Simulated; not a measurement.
# Y_Mg (+1) in a 72-atom cell of MgF2 (P4_2/mnm), part 2 of 2

One charge state (+1) of a substitutional impurity in MgF2 (P4_2/mnm), run in a cell of 72 host atoms with 1 Mg taken out and 1 Y put in.

Plane-wave PAW DFT, PBEsol; relaxation and single points of a defect supercell at fixed charge in a uniform background.

So far: The starting structure; Relaxation, PBEsol.

### 3. Single point

Level of this step: plane-wave PAW DFT, PBEsol; single point of a charged defect supercell on the structure relaxed with PBEsol; PAW set soft_1.

The relaxed structure is kept and the sampling changed to a 2×2×2 shifted mesh. This run also reports how far each state near the gap is spread.

The sampling is now a 2×2×2 shifted mesh.

The input, qp1.point/input.yaml:

```yaml
crystal:
  checkpoint: "../qp1.relax.run"
  host: checkpoint
total_charge: 1
basis:
  ecutwfc: 420
  xc_grid: 2
hamiltonian:
  xc: pbesol
  pseudopotentials: { kind: paw, paw: { folder: soft_1 }, xc_functional: pbe }
kpoints:
  mp_grid: { grid: [2, 2, 2], shift: [0.5, 0.5, 0.5] }
scf:
  occupations: { method: fermi_dirac, width: 0.01 }
  max_iter: 60
output:
  forces: true
  eigenvalues: true
  charged_corrections:
    epsilon: [2.03, 2.03, 2.06]
    static_epsilon: [5.73, 5.73, 4.84]
    defect_position: [0.5, 0.5, 0.666667]
  eigenstates: { localisation: true }
  populations: true
  band_densities: [{ bands: [v1, v1] }, { bands: [c1, c1] }]
  write_density: true
  write_potential: true
  volumetric_format: npy
checkpoint:
  read: "../qp1.relax.run"
  write: "../qp1.point.run"
  compress: false
  write_wavefunctions: false
  write_every: 100000
```

On the command line:

```bash
dft run input.yaml --threads 4 --pin off --max-ram 7536MiB --backend cpu --events-out ev --progress --plain --runs-dir out
```

Numbers of over 12 decimals in the logs are rounded to 6 here.

Output:

```text
[...]
crystal.checkpoint: the structure is that of <dir>, a `relax` run, at its step 6: its result, under pbesol at a charge of 1 e; 72 atoms read, 0 with a starting moment; crystal.structure_sha256 for this input is
[...]
Crystal: 72 atoms, lattice volume = 791.292 Å³
Basis set: ecut = 420 eV, 15483 PW (Γ), exchange–correlation on 128×128×128 points (8 copies of the dense FFT grid, shifted against one another)
Bands: 360, of which v1, the nominal top of the filled ones, is band 288 counted from 1 (287 counted from 0)
Symmetry: 1 space group operations
[...]
k-points: 4 of 8 (time reversal used)
[...]
SCF iter   3: F=-86321.696409 eV  HF=-86321.696409 eV  |F-HF|=3.57e-9  |Δ(HF+E_count)|=   5.10e-7  Δρ=2.59e-6  dr2=2.41e-8  ethr=1.74e-11  ⟨swp⟩=10.5  Hψ=9199  notcnv=0
SCF 1 converged in 3 iterations: F = -86321.696409 eV  dr2 = 2.41e-8
[...]
SCF converged after 3 iterations
Free energy (F): -86321.696409 eV
[...]
Internal energy: -86321.696409 eV  (E = F + TS)
E sigma→0 (E₀):  -86321.696409 eV
Fermi energy:    6.138072 eV
[...]
--- Forces (eV/Å), atoms counted from 1 ---
  atom   1  Mg    -0.00156990    -0.00150292     0.00010341
  atom   2  Mg    -0.00007210     0.00011805     0.00045998
  [... 12 atoms left out ...]
  atom  15  F      0.00020377     0.00124072    -0.00025349
  [... 12 atoms left out ...]
  atom  28  F      0.00167892    -0.00200827    -0.00020884
  [... 5 atoms left out ...]
  atom  34  F      0.00174660    -0.00208327     0.00097820
  atom  35  F     -0.00092418     0.00009972    -0.00014214
  [... 12 atoms left out ...]
  atom  48  F     -0.00214552     0.00273986     0.00000527
  [... 5 atoms left out ...]
  atom  54  F     -0.00244981     0.00257451     0.00025675
  [... 1 atom left out ...]
  atom  56  Mg    -0.00071160     0.00031234     0.00764425
  [... 5 atoms left out ...]
  atom  62  Mg    -0.00033165     0.00015311    -0.00786926
  [... 5 atoms left out ...]
  atom  68  Y      0.00290405    -0.00234922    -0.00032302
  [... 2 atoms left out ...]
  atom  71  F     -0.00136752     0.00008707     0.00016546
  [... 1 atom left out ...]
  max |Σ_I F_I| component: 2.41e-5 eV/Å
[...]
F Makov-Payne    = n/a  (the rows are of the electrons' constant alone; dft place-levels tells what screens the charge)
[...]
--- Band table (eV) ---
[...]
[... further k-points left out ...]
--- Löwdin populations: 72 sites ---
  site symbol       q [e]
     0     Mg      8.3423
     1     Mg      8.3413
  [... 12 atoms left out ...]
    14      F      7.6039
  [... 12 atoms left out ...]
    27      F      7.6082
  [... 5 atoms left out ...]
    33      F      7.6082
    34      F      7.7653
  [... 12 atoms left out ...]
    47      F      7.6090
  [... 5 atoms left out ...]
    53      F      7.6090
  [... 1 atom left out ...]
    55     Mg      8.3346
  [... 5 atoms left out ...]
    61     Mg      8.3346
  [... 5 atoms left out ...]
    67      Y      9.6591
  [... 2 atoms left out ...]
    70      F      7.6040
  [... 1 atom left out ...]
  spilling = 0.004160 (of n_electrons = 576.000000)
--- Band densities, each state counted as filled ---
  window                                       electrons  max residual (eV)  cut levels
  bands: [v1, v1]                               2.000000            9.5e-10           0
  bands: [c1, c1]                               2.000000             2.0e-4           0
```

Elapsed: 77 s, on 4 threads of Arm Neoverse V2, shared host; peak memory 4.9 GiB; 5.1 min of CPU time.

Under PBEsol at a 2×2×2 shifted mesh the largest force component on this structure is 0.01 eV/Å.

From eigenstates.tsv, first k-point; energies on the run's zero. The participation number counts the atoms that a state is spread over, of 72; bands count from 0.

```
spin  band  energy (eV)  occupation  participation  largest share on  share
both   282        2.144        2.00           26.2               F18   0.05
both   283        2.163        2.00           30.2               F24   0.06
both   284        2.210        2.00           33.3               F17   0.05
both   285        2.238        2.00           21.5               F60   0.08
both   286        2.285        2.00           19.0               F58   0.07
both   287        2.446        2.00           33.7                F4   0.05
both   288        9.824        0.00            6.8               Y68   0.37
both   289       10.139        0.00           12.4               Y68   0.26
both   290       10.274        0.00            2.3               Y68   0.64
both   291       10.284        0.00            2.5               Y68   0.61
both   292       11.228        0.00           54.8               F15   0.03
```

Under PBEsol at the first k-point of a 2×2×2 shifted mesh, the highest filled state is spread over 34 of 72 atoms, and the lowest empty one, 7.38 eV above it, is spread over 7 of 72 atoms.

Löwdin populations of the atoms near the centre, and their excess over far atoms of the same element, which can also hold differences between inequivalent host sites (the log counts sites from 0):

```
atom  distance from the centre (Å)  electrons  excess
 Y68                          0.01      9.659       -
 F15                          2.12      7.604  -0.171
 F71                          2.13      7.604  -0.171
 F54                          2.14      7.609  -0.166
 F48                          2.14      7.609  -0.166
 F34                          2.15      7.608  -0.166
 F28                          2.15      7.608  -0.166
Mg56                          3.15      8.335  -0.007
```

Smooth density of the highest filled band in the ab plane at fractional z = 0.667, through the centre, with atoms of Mg and F and Y within 0.45 Å of it.

Ten steps, logarithmic in the rise over the least value, from '_' (0.000 Å⁻³) to '@' (0.056 Å⁻³), each cell a mean:
```
________________________________________..::..______
______________::--::..________________..--++++::____
____________..==##**::..______________::++@@%%--::..
____________..==##%%##--..____________::==%%@@@@++..
______________::--####==..______________..--%%##==..
____......______..--==::__________________::====::..
__..--====..______....________..----________....____
__..==####--..________________::++++--..____________
__..--**%%##==..______________..::++==::____________
______::****--..__________________::::..____________
______..::::..______________________________________
____________________________________________________
________________________________________......______
______________......__________________..--++--..____
______________::==::__________________::++%%**--..__
______________--++==--..______________..==##%%**::__
________________::++--..________________..==##++::__
__..::::::______..::..______..::::..______::--::..__
__::==**++..________________::==**==..______________
__--##@@##==::..____________::**%%##++::____________
__::++%%@@%%==..____________..--++%%##--..__________
____..==%%**--..________________--++==::____________
______::----..__________________......______________
____________________________________________________
```
Columns run along a (9.3 Å), rows up along b (9.3 Å). Atoms in or near the plane, at fractional coordinates: Mg at (0.00, 0.00), F at (0.34, 0.34), F at (0.15, 0.15), Mg at (0.00, 0.50), F at (0.35, 0.84), F at (0.16, 0.65), Mg at (0.50, 0.00), F at (0.84, 0.35), F at (0.65, 0.16), Y at (0.50, 0.50), F at (0.85, 0.85), F at (0.66, 0.66).

Smooth density of the lowest empty band in the ab plane at fractional z = 0.667, through the centre, with atoms of Mg and F and Y within 0.45 Å of it.

Ten steps, logarithmic in the rise over the least value, from '0' (0.00 Å⁻³) to '9' (0.37 Å⁻³), each cell a mean:
```
00000000111000000000000000
00000000000000000000000000
00000000110000100000011000
00000000243001100000012100
00000000253011110000001000
00000000011122110000000000
00000001223433200000000000
11013302345554201210000000
11015402467775201210000000
00002213578985100000100000
00000023578995312221111000
00000123467776555432111000
00011122333257997643100000
00001111100127998642010000
10000000010037887542143001
10000000220135665431253101
00000000110134444321010000
00000000000122321110000000
00000000000111102200000000
00011000000111015410000000
00022000000010002200000000
00000000000000000000000000
00000000000000000000000000
00000000011000001100000000
```
Columns run along a (9.3 Å), rows up along b (9.3 Å). Atoms in or near the plane, at fractional coordinates: Mg at (0.00, 0.00), F at (0.34, 0.34), F at (0.15, 0.15), Mg at (0.00, 0.50), F at (0.35, 0.84), F at (0.16, 0.65), Mg at (0.50, 0.00), F at (0.84, 0.35), F at (0.65, 0.16), Y at (0.50, 0.50), F at (0.85, 0.85), F at (0.66, 0.66).

Valence density in the ab plane at fractional z = 0.667, through the centre, with atoms of Mg and F and Y within 0.45 Å of it. It is the smooth field of the valence electrons, not physical close to the nuclei.

Ten steps, logarithmic in the rise over the least value, from '0' (0 e/Å³) to '9' (23 e/Å³), each cell a mean:
```
86100000000388610000001137
31000001232123100000134322
00000003565210000001367631
00000014787310000001478731
00000013675200000001256520
00011111332100001211122200
00134310010000024542000000
01367631000000137873100000
01478631000001136763100000
11256420000233324431000000
74122100001455531110000026
97200000002555541000000048
86100000012455531000011137
42000001232344420000244313
00000014664222100001477520
00000025885200000002588620
00000014774200000001356410
00011112332000011211122100
00244310110000135531000000
01477520000000157852000000
02578620000000247752000000
11355310000001124431000000
64122100000156411100000025
97200000000499710000000049
```
Columns run along a (9.3 Å), rows up along b (9.3 Å). Atoms in or near the plane, at fractional coordinates: Mg at (0.00, 0.00), F at (0.34, 0.34), F at (0.15, 0.15), Mg at (0.00, 0.50), F at (0.35, 0.84), F at (0.16, 0.65), Mg at (0.50, 0.00), F at (0.84, 0.35), F at (0.65, 0.16), Y at (0.50, 0.50), F at (0.85, 0.85), F at (0.66, 0.66).

From the caveats of place-levels on the PBEsol run of this state at a 2×2×2 shifted mesh, each cut to its opening words:

- charge +1: it parts from the run at its places by a charge that spreads by about 2.8 Å along one vector (1.6 Å or more is wide), by its potential at epsilon [2.03, 2.03, [...]
- charge +1: its alignment with the host at atomic sites is doubtful: the mean over the far sites moves by +0.0692 eV from their farther parts to their nearer, more than [...]
- charge +1: its displacements don't fall off away from the defect: farther atoms stand 0.025 Å off the host's places

### 4. What came out

* charge: +1
* total moment: none, the run has no spin polarisation
* energy gained in the first finished relaxation of this state as set up: 2.71 eV, from the randomly displaced start
* largest displacement from the ideal sites: 0.16 Å
* neighbours of Y68: F 2.13, F 2.13, F 2.15, F 2.15, F 2.15, F 2.15 Å
* move of Y68 off its site: 0.01 Å
* highest filled state at the first k-point: spread over 34 of 72 atoms
* lowest empty state at the first k-point: 7.38 eV above it, spread over 7 of 72 atoms

In words: At charge +1 the cell relaxes by 2.71 eV from its start (a figure that depends in part on that start) in its first finished relaxation; after the last one (PBEsol) atoms stand up to 0.16 Å from the ideal sites; at the first k-point the highest filled state is spread over 34 of 72 atoms and the lowest empty one lies 7.38 eV above it. place-levels (PBEsol) holds charge +1 at 0 μB, and puts (+1/0) at 6.90 eV above the valence top, with a gap of 6.89 eV. The energy fell by 2.705 eV from the randomly displaced start; against the sites as typed, F28 ends farthest off, by 0.16 Å, once the mean shift is taken out. Against a neutral run at the same places, place-levels reads the difference in charge as wide (2.79 Å where it is widest against the cell, wide from 1.61 Å); the carrier so read can be that of either run. Limits: PBEsol makes the gap too small and tends to spread out bound carriers.

[Logs are printed without paths, hosts, clocks, repeated set-up lines and the standing remarks that a program may print on its own settings, such as how far it seeks lower states.]

[Hosts, paths, dates, database ids (printed as entryN), source tags and the programs' standing remarks are cut or masked in the printed files.]

[A defect's name tells the site on which it was built; relaxed atoms can leave that site.]

[For some hosts the program warned that the k-mesh of the response run may be too coarse for force constants and the static dielectric constant; such warnings are not shown here.]
